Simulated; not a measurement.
# SrO (Fm-3m): F_O, q = −1, part 2 of 2

Aim: the structure, spin and electronic states of F_O in SrO (Fm-3m) with charge −1. The model is a cell of 54 host atoms with 1 O taken out and 1 F put in.

Plane-wave PAW DFT, r2SCAN; relaxation and single points of a defect supercell at fixed charge in a uniform background.

So far: The structure; Relaxing the atoms, r2SCAN.

## (3) Single point on the relaxed structure

Level of this step: plane-wave PAW DFT, r2SCAN; single point of a charged defect supercell on the structure relaxed with r2SCAN; PAW set soft_1.

Defect states can disperse in a cell of this size, so the energy is taken again at a 2×2×2 shifted mesh, on the relaxed structure. This run also reports how far each state near the gap is spread.

The sampling is now a 2×2×2 shifted mesh.

The input, qm1.point/input.yaml:

```yaml
crystal:
  checkpoint: "../qm1.relax.run"
  host: checkpoint
total_charge: -1
basis:
  ecutwfc: 500
  xc_grid: 2
hamiltonian:
  xc: r2scan
  pseudopotentials: { kind: paw, paw: { folder: soft_1 } }
kpoints:
  mp_grid: { grid: [2, 2, 2], shift: [0.5, 0.5, 0.5] }
scf:
  occupations: { method: fermi_dirac, width: 0.01 }
  max_iter: 60
output:
  forces: true
  eigenvalues: true
  charged_corrections:
    epsilon: 3.86
    static_epsilon: 21.43
    defect_position: [0.666667, 0.666667, 0.333333]
  eigenstates: { localisation: true }
  populations: true
  band_densities: [{ bands: [v1, v1] }, { bands: [c1, c1] }]
  write_density: true
  write_potential: true
  volumetric_format: npy
checkpoint:
  read: "../qm1.relax.run"
  write: "../qm1.point.run"
  compress: false
  write_wavefunctions: false
  write_every: 100000
```

Run with:

```console
$ dft run input.yaml --threads 4 --pin off --max-ram 15073MiB --backend cpu --events-out ev --progress --plain --runs-dir out
```

Numbers of over 12 decimals in the logs are rounded to 6 here.

The program printed:

```text
[...]
crystal.checkpoint: the structure is that of <dir>, a `relax` run, at its step 5: its result, under r2scan at a charge of -1 e; 54 atoms read, 0 with a starting moment; crystal.structure_sha256 for this input is
[...]
Crystal: 54 atoms, lattice volume = 927.516 Å³
Basis set: ecut = 500 eV, 23505 PW (Γ), exchange–correlation on 160×160×160 points (8 copies of the dense FFT grid, shifted against one another)
Bands: 271, of which v1, the nominal top of the filled ones, is band 217 counted from 1 (216 counted from 0)
Symmetry: 1 space group operations
[...]
k-points: 4 of 8 (time reversal used)
[...]
Stability of the state it starts from, as read at its close in the unpolarized treatment: not read negative (Ritz values of 1 − χ₀K, real part plus size of imaginary part, from 1.0 to 2.0, by its mixing steps under no symmetry)
[...]
SCF iter   7: F=-111659.477808 eV  HF=-111659.477808 eV  |F-HF|=1.59e-8  |Δ(HF+E_count)|=   1.95e-7  Δρ=3.93e-6  dr2=9.21e-8  dr2_τ=1.36e-8  ethr=2.30e-11  ⟨swp⟩=18.2  Hψ=11382  notcnv=0
SCF 1 converged in 7 iterations: F = -111659.477808 eV  dr2 = 9.21e-8
[...]
SCF converged after 7 iterations
Free energy (F): -111659.477808 eV
[...]
Internal energy: -111659.474144 eV  (E = F + TS)
E sigma→0 (E₀):  -111659.475976 eV
Entropy (-TS):   -0.003664 eV (-0.068 meV/atom)
Fermi energy:    11.749907 eV
[...]
--- Forces (eV/Å), atoms counted from 1 ---
  atom   1  Sr    -0.10826309     0.04038897     0.06352208
  atom   2  O      0.05444957    -0.03438070    -0.04630255
  [... 7 atoms left out ...]
  atom  10  O     -0.02034297     0.02582822    -0.00003215
  [... 5 atoms left out ...]
  atom  16  O     -0.03143243     0.05140950    -0.01977490
  [... 10 atoms left out ...]
  atom  27  Sr    -0.11025902     0.03267574     0.07985408
  [... 3 atoms left out ...]
  atom  31  Sr     0.06863999     0.04535835    -0.09783858
  [... 1 atom left out ...]
  atom  33  Sr    -0.04233826    -0.06925362     0.10084612
  [... 6 atoms left out ...]
  atom  40  O     -0.03939515    -0.02884007     0.07881077
  [... 2 atoms left out ...]
  atom  43  Sr     0.05749548    -0.07214735     0.02364808
  [... 1 atom left out ...]
  atom  45  Sr     0.07020107    -0.04854841    -0.02709437
  [... 3 atoms left out ...]
  atom  49  Sr    -0.03511344     0.11015888    -0.07381796
  [... 2 atoms left out ...]
  atom  52  F      0.00092751    -0.00552924    -0.00183602
  [... 2 atoms left out ...]
  max |Σ_I F_I| component: 7.15e-3 eV/Å
--- Charged-cell corrections in eV (Makov–Payne, q = -1.000 e, ε = 3.860 of the electrons, 21.430 with the ions) ---
[...]
E_corr1          = +0.552417  (monopole, q²α_M/2εL)
  F Makov-Payne    = n/a  (the rows are of the electrons' constant alone; dft place-levels tells what screens the charge)
[...]
--- Band table (eV) ---
[...]
[... further k-points left out ...]
--- Löwdin populations: 54 sites ---
  site symbol       q [e]
     0     Sr      8.3313
     1      O      7.3746
  [... 7 atoms left out ...]
     9      O      7.3770
  [... 5 atoms left out ...]
    15      O      7.3738
  [... 10 atoms left out ...]
    26     Sr      8.3166
  [... 3 atoms left out ...]
    30     Sr      8.3163
  [... 1 atom left out ...]
    32     Sr      8.3162
  [... 6 atoms left out ...]
    39      O      7.3741
  [... 2 atoms left out ...]
    42     Sr      8.3162
  [... 1 atom left out ...]
    44     Sr      8.3162
  [... 3 atoms left out ...]
    48     Sr      8.3166
  [... 2 atoms left out ...]
    51      F      7.7804
  [... 2 atoms left out ...]
  spilling = 0.022192 (of n_electrons = 434.000000)
--- Band densities, each state counted as filled ---
  window                                       electrons  max residual (eV)  cut levels
  bands: [v1, v1]                               2.000000             3.5e-9           0
  bands: [c1, c1]                               2.000000             4.8e-4           0
```

Wall time 2.1 min (4 threads of Arm Neoverse V2, shared host); peak memory 5.7 GiB.

Under r2SCAN at a 2×2×2 shifted mesh the largest force component on this structure is 0.11 eV/Å, so it isn't at rest in these settings.

States next to the filling edge at the first k-point, on the run's own zero (eigenstates.tsv). The participation number counts the atoms that a state is spread over, of 54; bands count from 0.

```csv
spin,band,energy (eV),occupation,participation,largest share on,share
both,211,7.353,2.00,21.1,O28,0.08
both,212,7.355,2.00,21.2,O26,0.09
both,213,7.363,2.00,18.0,O26,0.11
both,214,7.433,2.00,21.1,O18,0.07
both,215,7.436,2.00,20.8,O6,0.08
both,216,11.729,1.78,49.0,Sr35,0.03
both,217,11.772,0.20,49.4,Sr21,0.03
both,218,11.794,0.02,49.1,Sr5,0.03
both,219,12.220,0.00,48.9,Sr35,0.03
both,220,12.253,0.00,49.0,Sr9,0.03
both,221,12.259,0.00,47.2,F52,0.07
```

Löwdin populations of the atoms near the centre, and their excess over far atoms of the same element, which can also hold differences between inequivalent host sites (the log counts sites from 0):

```csv
atom,distance from the centre (Å),electrons,excess
F52,0.01,7.780,-
Sr45,2.67,8.316,-0.015
Sr49,2.67,8.317,-0.014
Sr43,2.67,8.316,-0.015
Sr31,2.67,8.316,-0.015
Sr33,2.68,8.316,-0.015
Sr27,2.68,8.317,-0.014
O16,3.61,7.374,0.000
```

Valence density in the ac plane at fractional y = 0.667, through the centre, with atoms of O and F within 0.45 Å of it. It is the smooth field of the valence electrons, not physical close to the nuclei.

Ten steps, logarithmic in the rise over the least value, from '_' (0 e/Å³) to '@' (10 e/Å³), each cell a mean:
```
%%##++::..____..--**%%%%**--..______::++##%%##==::______::==##
++++==::..______..--==++++--..________::==++++--::..______..--
..::::..____________..::::....__________..::::::..__________..
______________________________________________________________
______________......________________....________________......
::..________..::----::..__________..------::__________..::----
**==::______..--++****==::..____..::==****++--..______::==**##
@@##==..____..::++%%@@%%++::______::==##%%%%**--..____..--**%%
%%##++::..____..--**%%%%**--..____..::++%%%%##==::______::==##
++++==::..______..--++++++--..______..::==**++==::..______..--
..::::..____________..::::::..__________..::::::..__________..
______________________________________________________________
______________......____________________________________......
::..________..::------..__________..::----..__________..------
**==..______..--++****++--..______::==####**--________::==**##
%%##==..______::++%%@@%%++::______..==%%@@@@**--______..==**%%
%%##++::______..--**%%%%**--..______::++%%@@##==..______::==##
++++==::..______..::==++++--..________..==++++--..________::--
::::::..____________..::::::..____________..::..____________..
______________________________________________________________
______________......______________........______________......
::..________..::--==--..________..::--==--::..________..--==--
**==::______..--++##**++::..____..::==**##**--..______::==**##
@@##==..____..::++%%@@%%++::______::==##@@%%**--..____..--**%%
```
Columns run along a (10.9 Å), rows up along c (10.9 Å). Atoms in or near the plane, at fractional coordinates: O at (0.00, 0.00), O at (0.00, 0.33), O at (0.00, 0.67), O at (0.33, 0.00), O at (0.34, 0.33), O at (0.33, 0.66), O at (0.67, 0.00), F at (0.67, 0.33), O at (0.67, 0.66).

Electrostatic potential energy in the ac plane at fractional y = 0.667, through the centre, with atoms of O and F within 0.45 Å of it. With pseudopotentials it is smooth inside the atoms' cores, unlike the true potential.

Values in eV, 13 rows by 16 columns, each cell a mean:
```
-13   8  11  10   9 -11  -1  12  10  11  -4 -10  12  10  11   3
 12  12  10   9  10  11  12  11   9   9  11  12  11  10   9  11
 11   9   9  11  11  11  10   9  10  11  11  10   9  10  11  12
  0  11  10  12   0  -6  10  10  11   7  -9   7  10  10  11  -9
-23   6  11  11   3 -24  -6  11  10   9 -18 -18  11  11  11  -8
  9  12  11   9  10  10  10  12   9  10  11   8  12  10   9  11
 11  10  10  10  11  11  10  10  10  10  10  10  10  10  11  11
  9  10   9  12   7   5  11   9  10   8   0   9   9  10  12   2
-21   9  10  11  -2 -27  -2  11  10   5 -26 -14  10  10  11 -18
 -1  10  11   9  11   2   3  12  10  10   4  -2  10  10  10   9
 11  11  10  10  10  11  11  11  10  10  10  10  10  10  10  10
 11  10  10  12  11  11  10   9  11  12  10  11   9  10  12  10
-13  11  10  12  -8 -20   6  11  11   4 -23  -4  11  11  10 -19
```
Columns run along a (10.9 Å; values clipped at the 3rd and 97th percentile), rows up along c (10.9 Å). Atoms in or near the plane, at fractional coordinates: O at (0.00, 0.00), O at (0.00, 0.33), O at (0.00, 0.67), O at (0.33, 0.00), O at (0.34, 0.33), O at (0.33, 0.66), O at (0.67, 0.00), F at (0.67, 0.33), O at (0.67, 0.66).

From the caveats of place-levels on the r2SCAN run of this state at a 2×2×2 shifted mesh, each cut to its opening words:

- charge −1: it parts from the run at its places by a charge that spreads by about 4.3 Å along one vector (1.5 Å or more is wide), by its potential at epsilon 3.86, taken [...]
- charge −1: a band-filling correction moves a carrier to the host's band edge, which changes its energy by -0.403 eV
- charge −1: its alignment with the host at atomic sites is doubtful: the cell is too small to show whether the defect's potential has decayed: take a larger one
- charge −1: the host's ions (past the first shell or, of a walk that freed a part, those that it held) aren't shown at rest: they stand up to 0.039 Å off their sites, 0.62 [...]

## (4) Results

| Property | Result |
| --- | --- |
| charge | −1 |
| total moment | none, the run has no spin polarisation |
| energy gained in the first finished relaxation of this state as set up | 0.66 eV, from the randomly displaced start |
| largest displacement from the ideal sites | 0.10 Å |
| neighbours of F52 | Sr 2.67, Sr 2.67, Sr 2.67, Sr 2.67, Sr 2.68, Sr 2.68 Å |
| move of F52 off its site | 0.00 Å |
| states at the filling edge | filled in part |

What this shows: At charge −1 the cell relaxes by 0.66 eV from its start (a figure that depends in part on that start) in its first finished relaxation; after the last one (r2SCAN) atoms stand up to 0.10 Å from the ideal sites. place-levels (r2SCAN) holds charge −1 at 0 μB (lowest) and 2 μB (0.34 eV over the lowest), and puts (0/−1) at 3.85 eV (with band filling) above the valence top, with a gap of 3.80 eV. The energy fell by 0.658 eV from the randomly displaced start; against the sites as typed, Sr27 ends farthest off, by 0.10 Å, once the mean shift is taken out. Against a neutral run at the same places, place-levels reads the difference in charge as wide (4.32 Å where it is widest against the cell, wide from 1.55 Å); the carrier so read can be that of either run. Under r2SCAN at a 2×2×2 shifted mesh, some levels at the filling edge are filled in part, under a smearing of 0.01 eV. Under r2SCAN at a 2×2×2 shifted mesh, the place-levels run that reads this state adds a band-filling term of -0.40 eV, which it does where it finds carriers beyond a band edge of the host. What this leaves open: r2SCAN makes the gap too small and tends to spread out bound carriers; force components of up to 0.11 eV/Å remain in a run at the final settings.

[Logs are printed without paths, hosts, clocks, repeated set-up lines and the standing remarks that a program may print on its own settings, such as how far it seeks lower states.]

[Hosts, paths, dates, database ids (printed as entryN), source tags and the programs' standing remarks are cut or masked in the printed files.]

[A defect's name tells the site on which it was built; relaxed atoms can leave that site.]

[For some hosts the program warned that the k-mesh of the response run may be too coarse for force constants and the static dielectric constant; such warnings are not shown here.]
